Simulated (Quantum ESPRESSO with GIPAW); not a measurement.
# CaF2: reducing one 43Ca shielding tensor by hand

A GIPAW calculation (PBEsol, plane-wave PAW, Quantum ESPRESSO with GIPAW in a patched development version; no macroscopic shape term) gives this shielding tensor, in ppm and Cartesian axes, for one Ca site of CaF2 (atom 1; CaF9; site symmetry m):

```
   1110.89        0.00       14.09
      0.00     1106.54        0.00
     16.10        0.00     1126.77
```

The cell is the Pnma form of a database entry, atoms relaxed, static and at 0 K.

**Task.** Find the isotropic shielding, the principal values, span and skew, and the reduced anisotropy and asymmetry.

1. The isotropic value is a third of the trace: (1110.89 + 1106.54 + 1126.77) / 3 = 1114.7 ppm.

2. Line positions depend to first order on the symmetric part alone, (σ + σᵀ)/2. The antisymmetric part, at most 1.0 ppm here, drops out. Less the isotropic value, the symmetric part is

```
     -3.84        0.00       15.10
      0.00       -8.19        0.00
     15.10        0.00       12.04
```

3. For this traceless matrix D, let p = tr(D²)/6 = 113.8 and q = det(D)/2 = 1123. With φ = arccos(q / p^(3/2)) / 3 = 7.41°, the eigenvalues are 2√p cos(φ + 120°·m): 21.2, -8.2 and -13.0. So σ11 = 1101.8, σ22 = 1106.5 and σ33 = 1135.9 ppm.

4. Span Ω = σ33 − σ11 = 34.1 ppm. Skew κ = 3(σ_iso − σ22)/Ω = 0.72.

5. In the Haeberlen order, zz is the value farthest from σ_iso (1135.9), yy the nearest (1106.5). The reduced anisotropy is σ_zz − σ_iso = 21.2 ppm and η = (σ_yy − σ_xx)/(σ_zz − σ_iso) = 0.23.

6. From the shielding alone, a static powder pattern of a rigid site is 34.1 ppm wide, with its peak 29.3 ppm from the most shielded edge; the quadrupolar coupling of this nucleus reshapes it and can swamp it.

Wall times in the study that this comes from, which may hold more runs than are used here (PBEsol, CaF2, 12 atoms, k-mesh 3×4×2, cutoff 55 Ry), all on 4 MPI ranks of Arm Neoverse V1, shared host:

| program | run | wall time |
| --- | --- | --- |
| Quantum ESPRESSO | SCF | 36 s |
| Quantum ESPRESSO's gipaw.x | NMR shieldings | 3.7 min |

Each time is that of one step. Some steps read the files of earlier runs, which need not all be listed here.

[Banner, clock, file and message-heading lines were taken out of the pw.x and gipaw.x logs.]

[Logs are printed without paths, hosts, clocks, repeated set-up lines and the standing remarks that a program may print on its own settings, such as how far it seeks lower states.]

[Hosts, paths, dates, database ids (printed as entryN), source tags and the programs' standing remarks are cut or masked in the printed files.]

[This study's Quantum ESPRESSO runs used a patched development version (8.0dev).]
